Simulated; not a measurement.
# Mg_i (7-fold void) in Li6MgBr8 (Fm-3m), charge −1, part 2 of 2

One charge state (−1) of a self-interstitial in Li6MgBr8 (Fm-3m), run in a cell of 60 host atoms with 1 Mg put in.

Plane-wave PAW DFT, PBEsol; relaxation and single points of a defect supercell at fixed charge in a uniform background.

So far: Starting point; Relaxing the atoms, PBEsol.

### 3. Single point on the relaxed structure

Level of this step: plane-wave PAW DFT, PBEsol; single point of a charged defect supercell on the structure relaxed with PBEsol.

The relaxed structure is kept and the sampling changed to a 2×2×2 shifted mesh. This run also reports how far each state near the gap is spread, and the spin density at the nuclei.

The sampling is now a 2×2×2 shifted mesh.

Input file qm1_M1.point/input.yaml:

```yaml
crystal:
  checkpoint: "../qm1_M1.relax.run"
  host: checkpoint
total_charge: -1
basis:
  ecutwfc: 420
  xc_grid: 2
hamiltonian:
  xc: pbesol
kpoints:
  mp_grid: { grid: [2, 2, 2], shift: [0.5, 0.5, 0.5] }
magnetization:
  spin_polarized: true
  initial_magnetization: 1
  spin_locking: { lock_magnetization: hard }
scf:
  occupations: { method: fermi_dirac, width: 0.01 }
  max_iter: 100
output:
  forces: true
  eigenvalues: true
  charged_corrections:
    epsilon: 3.52
    static_epsilon: 11.03
    defect_position: [0.377889, 0.622111, 0.622111]
  eigenstates: { localisation: true }
  populations: true
  efg: {}
  band_densities: [{ bands: [v1, v1] }, { bands: [c1, c1] }]
  write_density: true
  write_potential: true
  volumetric_format: npy
checkpoint:
  read: "../qm1_M1.relax.run"
  write: "../qm1_M1.point.run"
  compress: false
  write_wavefunctions: false
  write_every: 100000
```

Started as:

```bash
$ dft run input.yaml --threads 4 --pin off --max-ram 7536MiB --backend cpu --events-out ev --progress --plain --runs-dir out
```

Numbers of over 12 decimals in the logs are rounded to 6 here.

What it wrote:

```text
[...]
crystal.checkpoint: the structure is that of <dir>, a `relax` run, at its step 16: its result, under pbesol at a charge of -1 e; 61 atoms read, 0 with a starting moment; crystal.structure_sha256 for this input is
[...]
Crystal: 61 atoms, lattice volume = 1276.281 Å³
Basis set: ecut = 420 eV, 24885 PW (Γ), exchange–correlation on 150×150×150 points (8 copies of the dense FFT grid, shifted against one another)
Bands: 235, of which v1, the nominal top of the filled ones, is band 174 counted from 1 (173 counted from 0)
Symmetry: 1 space group operations
[...]
k-points: 4 of 8 (time reversal used)
[...]
Starting moments: Σ|m| = 1 μB on 61 of 61 sites; this step starts from the density that it was given
[...]
SCF iter   7: F=-102081.232872 eV  HF=-102081.232872 eV  |F-HF|=1.16e-10  |Δ(HF+E_count)|=   5.76e-9  Δρ=1.12e-7 (↑1.12e-7 ↓1.06e-7)  dr2=9.34e-10  dr2_m=4.40e-11  M=1.000 μB ∫|m|=1.058 μB  ethr=4.94e-12  ⟨swp⟩=8.0  Hψ=9820  notcnv=0
SCF 1 converged in 7 iterations: F = -102081.232872 eV  dr2 = 9.34e-10
[...]
SCF converged after 7 iterations
Stability checked in part: among states of this total moment the steps that led to this state did not find it unstable. No probe was made; neither looks for a lower state of another moment (fixed_total_moment; see scf.lower_state_search)
Magnetization: 1.0000 μB (174.0000 up, 173.0000 down)
Absolute magnetization: 1.0600 μB (∫|ρ↑−ρ↓|, with the PAW one-centre terms)
[...]
Per-site moments (μB) at R_I (Å): [(0.00024831, 1.111629), (0.019634, 1.092157), (0.000260926, 1.097930), [... 58 left out ...]
Free energy (F): -102081.232872 eV
[...]
Internal energy: -102081.232872 eV  (E = F + TS)
E sigma→0 (E₀):  -102081.232872 eV
Fermi energy:    7.583174 (↑ 7.738576, ↓ 7.134709) eV
[...]
--- Forces (eV/Å), atoms counted from 1 ---
  atom   1  Li    -0.00303790     0.00033212     0.00344741
  atom   2  Li    -0.00110891    -0.00666588     0.00102906
  [... 9 atoms left out ...]
  atom  12  Li    -0.00030213    -0.00453015    -0.00432555
  [... 5 atoms left out ...]
  atom  18  Li    -0.00067039     0.00195422    -0.00475138
  [... 11 atoms left out ...]
  atom  30  Br     0.01279082     0.02712729     0.02291324
  [... 8 atoms left out ...]
  atom  39  Br     0.00465057    -0.00864742    -0.00201220
  [... 6 atoms left out ...]
  atom  46  Br    -0.00642055    -0.03856421    -0.03359209
  [... 5 atoms left out ...]
  atom  52  Br     0.03421919     0.03915413     0.01738218
  [... 3 atoms left out ...]
  atom  56  Br     0.00500944    -0.00212413    -0.00866386
  [... 3 atoms left out ...]
  atom  60  Br     0.03524145     0.01390517     0.04228127
  atom  61  Mg    -0.00434079    -0.00730667    -0.00805477
  max |Σ_I F_I| component: 2.97e-5 eV/Å
--- PAW observables at the nuclei: V_zz in 10²¹ V/m², potentials from the cell's mean, atoms counted from 1 ---
  [... 2 lines on atoms farther from the defect left out ...]
  atom   2  Li V_zz =    -0.097014   η = 0.2695   by run symmetry: allowed
            electrostatic potential = -166.006692 V   contact ρ = 92.808376 e/Å³   contact ρ_s (e/Å³): all electrons +0.053320, valence +0.052556
  [... 18 lines on atoms farther from the defect left out ...]
  atom  12  Li V_zz =    -0.175024   η = 0.1660   by run symmetry: allowed
[...]
atom  18  Li V_zz =    -0.096535   η = 0.2567   by run symmetry: allowed
[...]
atom  30  Br V_zz =    -1.037376   η = 0.4528   by run symmetry: allowed
[...]
atom  39  Br V_zz =    +6.421223   η = 0.1758   by run symmetry: allowed
[...]
atom  46  Br V_zz =    +3.974870   η = 0.1403   by run symmetry: allowed
[...]
atom  52  Br V_zz =    -7.232062   η = 0.8825   by run symmetry: allowed
[...]
atom  56  Br V_zz =    +6.425376   η = 0.1738   by run symmetry: allowed
[...]
atom  60  Br V_zz =    -7.236245   η = 0.8808   by run symmetry: allowed
[...]
atom  61  Mg V_zz =    -1.879796   η = 0.2805   by run symmetry: allowed
[...]
--- Charged-cell corrections in eV (Makov–Payne, q = -1.000 e, ε = 3.520 of the electrons, 11.030 with the ions) ---
[...]
E_corr1          = +0.535018  (monopole, q²α_M/2εL)
  F Makov-Payne    = n/a  (the rows are of the electrons' constant alone; dft place-levels tells what screens the charge)
[...]
--- Band table (eV; the first three rows and the last of 8) ---
[...]
[... further k-points left out ...]
--- Löwdin populations: 61 sites ---
  site symbol       q [e]    m [muB]
     0     Li      2.4019     0.0016
     1     Li      2.4314     0.0310
  [... 9 atoms left out ...]
    11     Li      2.5251     0.1178
  [... 5 atoms left out ...]
    17     Li      2.4312     0.0309
  [... 11 atoms left out ...]
    29     Br      7.5461     0.0178
  [... 8 atoms left out ...]
    38     Br      7.5623     0.0044
  [... 6 atoms left out ...]
    45     Br      7.5743     0.0067
  [... 5 atoms left out ...]
    51     Br      7.5872     0.0103
  [... 3 atoms left out ...]
    55     Br      7.5623     0.0044
  [... 3 atoms left out ...]
    59     Br      7.5871     0.0103
    60     Mg      9.4098    -0.0017
  spilling = 0.008841 (of n_electrons = 347.000000)
--- Band densities, each state counted as filled ---
  window                                       electrons  max residual (eV)  cut levels
  bands: [v1, v1]                    1.000000 + 1.000000             3.4e-4           0
  bands: [c1, c1]                    1.000000 + 1.000000             4.1e-4           0
```

Wall time 3.9 min (4 threads of Arm Neoverse V1, shared host); peak memory 5.5 GiB.

Under PBEsol at a 2×2×2 shifted mesh the largest force component on this structure is 0.04 eV/Å.

States next to the filling edge at the first k-point, on the run's own zero (eigenstates.tsv). The participation number counts the atoms that a state is spread over, of 61; bands count from 0.

```csv
spin,band,energy (eV),occupation,participation,largest share on,share
down,167,2.407,1.00,29.1,Br36,0.07
down,168,2.433,1.00,26.0,Br50,0.08
down,169,2.483,1.00,28.7,Br45,0.05
down,170,2.520,1.00,31.3,Br31,0.06
down,171,2.631,1.00,9.6,Br51,0.21
down,172,6.537,1.00,6.0,Mg61,0.38
down,173,7.695,0.00,24.4,Mg61,0.11
down,174,8.131,0.00,32.7,Mg61,0.11
down,175,8.246,0.00,55.1,Mg61,0.04
down,176,8.414,0.00,16.1,Mg27,0.14
down,177,8.479,0.00,42.9,Mg61,0.06
up,168,2.429,1.00,26.0,Br50,0.08
up,169,2.478,1.00,28.7,Br45,0.05
up,170,2.513,1.00,31.8,Br31,0.06
up,171,2.622,1.00,9.9,Br51,0.21
up,172,6.286,1.00,6.4,Mg61,0.36
up,173,7.420,1.00,17.2,Mg61,0.16
up,174,8.034,0.00,31.6,Mg61,0.12
up,175,8.217,0.00,53.8,Mg61,0.05
up,176,8.325,0.00,14.7,Mg27,0.15
up,177,8.430,0.00,44.6,Mg61,0.05
up,178,8.568,0.00,25.9,Mg25,0.15
```

Under PBEsol at the first k-point of a 2×2×2 shifted mesh, the highest filled state is spin up, spread over 17 of 61 atoms, and the lowest empty one, 0.28 eV above it, is spin down, spread over 24 of 61 atoms.

Valence electrons by atom (Löwdin), nearest atoms first, with the excess over far atoms of the same element, which can also hold differences between inequivalent host sites (the log counts sites from 0):

```csv
atom,distance from the centre (Å),electrons,excess
Mg61,1.57,9.410,0.817
Li18,2.00,2.431,0.026
Li2,2.00,2.431,0.027
Li12,2.22,2.525,0.120
Br46,2.64,7.574,0.013
Br30,2.68,7.546,-0.015
Br60,2.96,7.587,0.026
Br52,2.96,7.587,0.026
```

The largest moments in the atoms' spheres: Mg61 0.06, Li12 0.05, Mg28 0.03, Mg27 0.03, Mg26 0.02, Li18 0.02 μB.

Contact couplings A = (2/3) μ0 ge μB gN μN ρs / (2S h), for each element's most abundant magnetic isotope:

```csv
atom,isotope,distance from the centre (Å),contact spin density (e/Å³),A (MHz)
Br56,79Br,4.35,2.68,445.9
Br39,79Br,4.35,2.68,445.6
Br30,79Br,2.68,2.02,335.7
Br44,79Br,4.43,1.93,321.3
Br40,79Br,4.42,0.656,109.2
Br55,79Br,4.42,0.656,109.2
Br42,79Br,4.52,0.602,100.3
Br41,79Br,4.52,0.602,100.2
Br38,79Br,4.56,0.517,86.2
Br54,79Br,4.56,0.517,86.2
```

Spin density in the ac plane at fractional y = 0.622, through the centre.

Values in units of 1e-2 e/Å³, 13 rows by 16 columns, each cell a mean:
```
 0.0  0.0  0.0  0.0  0.0  0.0  0.0  0.1  0.1  0.1  0.0  0.0  0.0  0.0  0.0  0.0
 0.0  0.0  0.0  0.0  0.0  0.1  0.1  0.1  0.0  0.0  0.0  0.0  0.0  0.0  0.0  0.0
 0.0  0.0  0.0  0.0  0.1  0.5  0.8  0.7  0.3  0.1  0.0  0.0  0.0  0.0  0.0  0.0
 0.0  0.0  0.0  0.0  0.4  1.7  2.7  2.4  1.1  0.3  0.0  0.0  0.0  0.0  0.0  0.0
 0.0  0.0  0.0  0.1  1.0  2.7  3.9  3.3  1.3  0.2  0.0  0.0  0.0  0.0  0.0  0.0
 0.1  0.0  0.0  0.1  0.7  1.6  2.1  1.2  0.1 -0.1 -0.1  0.0  0.0  0.0  0.1  0.1
 0.1  0.1  0.0  0.0  0.1  0.2  0.0 -0.1  0.2  0.3  0.1  0.0  0.0  0.1  0.2  0.2
 0.1  0.0  0.0  0.0  0.0  0.0  0.0  0.3  0.5  0.4  0.1  0.0  0.0  0.0  0.1  0.1
 0.0  0.0  0.0  0.0  0.0  0.0  0.0  0.1  0.1  0.1  0.1  0.0  0.0  0.0  0.0  0.0
 0.0  0.0  0.0  0.0  0.0  0.0  0.0  0.0  0.0  0.0  0.0  0.0  0.0  0.0  0.0  0.0
 0.0  0.0  0.0  0.0  0.0  0.0  0.0  0.0  0.0  0.0  0.0  0.0  0.0  0.0  0.0  0.0
 0.0  0.0  0.0  0.0  0.0  0.0  0.1  0.2  0.3  0.2  0.0  0.0  0.0  0.0  0.0  0.0
 0.0  0.0  0.0  0.0  0.0  0.0  0.1  0.2  0.3  0.2  0.0  0.0  0.0  0.0  0.0  0.0
```
Columns run along a (10.8 Å), rows up along c (10.8 Å).

Valence density in the ac plane at fractional y = 0.622, through the centre. It is the smooth field of the valence electrons, not physical close to the nuclei.

Ten even steps from '_' (0.02 e/Å³) to '@' (0.28 e/Å³), each cell a mean:
```
::....____::==****==::..::++%%%%**--....::==++++--..____..::
..________..::----::..__..::====--::____..::::::..________..
____________......________....::..________......____________
....________......____________..__________........______....
==--........::--::..________......______::--==--::..__..::==
##++::....::--==--::..............____..--++**++--....::==**
**==::......----::::......::::....____..::==++++--....::==**
--::..______........::::------::..______..::--::..____..::--
....__________......::--======--::..______......________....
::....______......::::--==++**==::..____....::....______..::
++==::....::----::::::--==**@@##--......::--====::....::--++
%%**--::::--====--::::::--==**++--::....--++##**==::::--++%%
##++--..::--====--::......::----::......::==**++--::..::==##
==::........::::....______....::....____..::----::......::--
::..________......__________......________......________....
::..________......________..::::::..______......________..::
++--::..__..::----::..__..--++++==::..__..::--::::......--==
##++--....::==++++--....::++%%%%**--....::--++==--....::++##
**==::....::--++==::....::==**##++::....::--====--....::==**
--::..____..::::::..____..::----::..____..::::::....__..::--
..__________......________........________........________..
..__________..::::..______..::::::..____..::::::..________..
::..______..--====--....::--++++==::....::==++++--..____..::
--::..__..::++####==::..--++%%@@##==::..--++####==::....::--
```
Columns run along a (10.8 Å), rows up along c (10.8 Å).

Electrostatic potential energy in the ac plane at fractional y = 0.622, through the centre. With pseudopotentials it is smooth inside the atoms' cores, unlike the true potential.

Ten even steps from '0' (4.2 eV) to '9' (9.0 eV), each cell a mean:
```
899987423577631025776433579998
999998766788764457887666789999
999999877888887778998877899999
889998776778887788988766789988
568887543467776678887544678765
246886310257776678886322577642
247886311368987778886433578752
568887645689997778998766788875
778988767899853246899888888877
567888767898300003788877888765
246776544665000001677645677531
015775323454000002676422566410
025776434566310025786433566520
357887666788765568998666777653
678998888899988889998877888876
678888777899987789998777788877
457887545688864457887544678764
136775323578752136876422477741
246776323578753246876433578753
678887656788876567887655789876
999998777888876677888877899999
999998777788765456788767899999
899997544677642125776544689999
789986312467520014676311479998
```
Columns run along a (10.8 Å; values clipped at the 3rd and 97th percentile), rows up along c (10.8 Å).

From the caveats of place-levels on the PBEsol run of this state at a 2×2×2 shifted mesh, each cut to its opening words:

- charge −1 (1 μB): it parts from the run at its places by a charge that spreads by about 2.4 Å along one vector (1.9 Å or more is wide), by its potential at epsilon 3.52, taken [...]
- charge −1 (1 μB): a band-filling correction moves a carrier to the host's band edge, which changes its energy by -0.321 eV

### 4. Results

* charge: −1
* total moment: 1.00 μB, locked in the input
* energy gained in the first finished relaxation of this state as set up: 4.28 eV, from the start as set up
* largest displacement from the places given at the start: 1.57 Å
* neighbours of Mg61: Br 2.81, Br 2.82, Br 2.94, Br 3.02, Li 3.03, Li 3.03, Li 3.04 Å
* highest filled state at the first k-point: spin up, spread over 17 of 61 atoms
* lowest empty state at the first k-point: 0.28 eV above it, spin down, spread over 24 of 61 atoms

**Reading.** At charge −1 the cell relaxes by 4.28 eV from its start (a figure that depends in part on that start) in its first finished relaxation; after the last one (PBEsol) atoms stand up to 1.57 Å from the places given at the start; at the first k-point the highest filled state is spread over 17 of 61 atoms and the lowest empty one lies 0.28 eV above it. place-levels (PBEsol) holds charge −1 at 1 μB, and puts (0/−1) at 5.19 eV (with band filling) above the valence top, with a gap of 4.68 eV. The energy fell by 4.281 eV from the randomly displaced start; against the sites as typed, Mg61 ends farthest off, by 1.57 Å, once the mean shift is taken out. Mg61 ends 1.57 Å from where it was put, so the defect's name tells the start alone. Against a neutral run at the same places, place-levels reads the difference in charge as wide (2.38 Å where it is widest against the cell, wide from 1.88 Å); the carrier so read can be that of either run. Under PBEsol at a 2×2×2 shifted mesh, the place-levels run that reads this state adds a band-filling term of -0.32 eV, which it does where it finds carriers beyond a band edge of the host. Under PBEsol the spin or a carrier reads as spread out; as far as it is, those hyperfine couplings shrink as the cell grows and aren't those of a centre alone. Keep in mind: PBEsol makes the gap too small and tends to spread out bound carriers.

[Logs are printed without paths, hosts, clocks, repeated set-up lines and the standing remarks that a program may print on its own settings, such as how far it seeks lower states.]

[Hosts, paths, dates, database ids (printed as entryN), source tags and the programs' standing remarks are cut or masked in the printed files.]

[A defect's name tells the site on which it was built; relaxed atoms can leave that site.]

[For some hosts the program warned that the k-mesh of the response run may be too coarse for force constants and the static dielectric constant; such warnings are not shown here.]
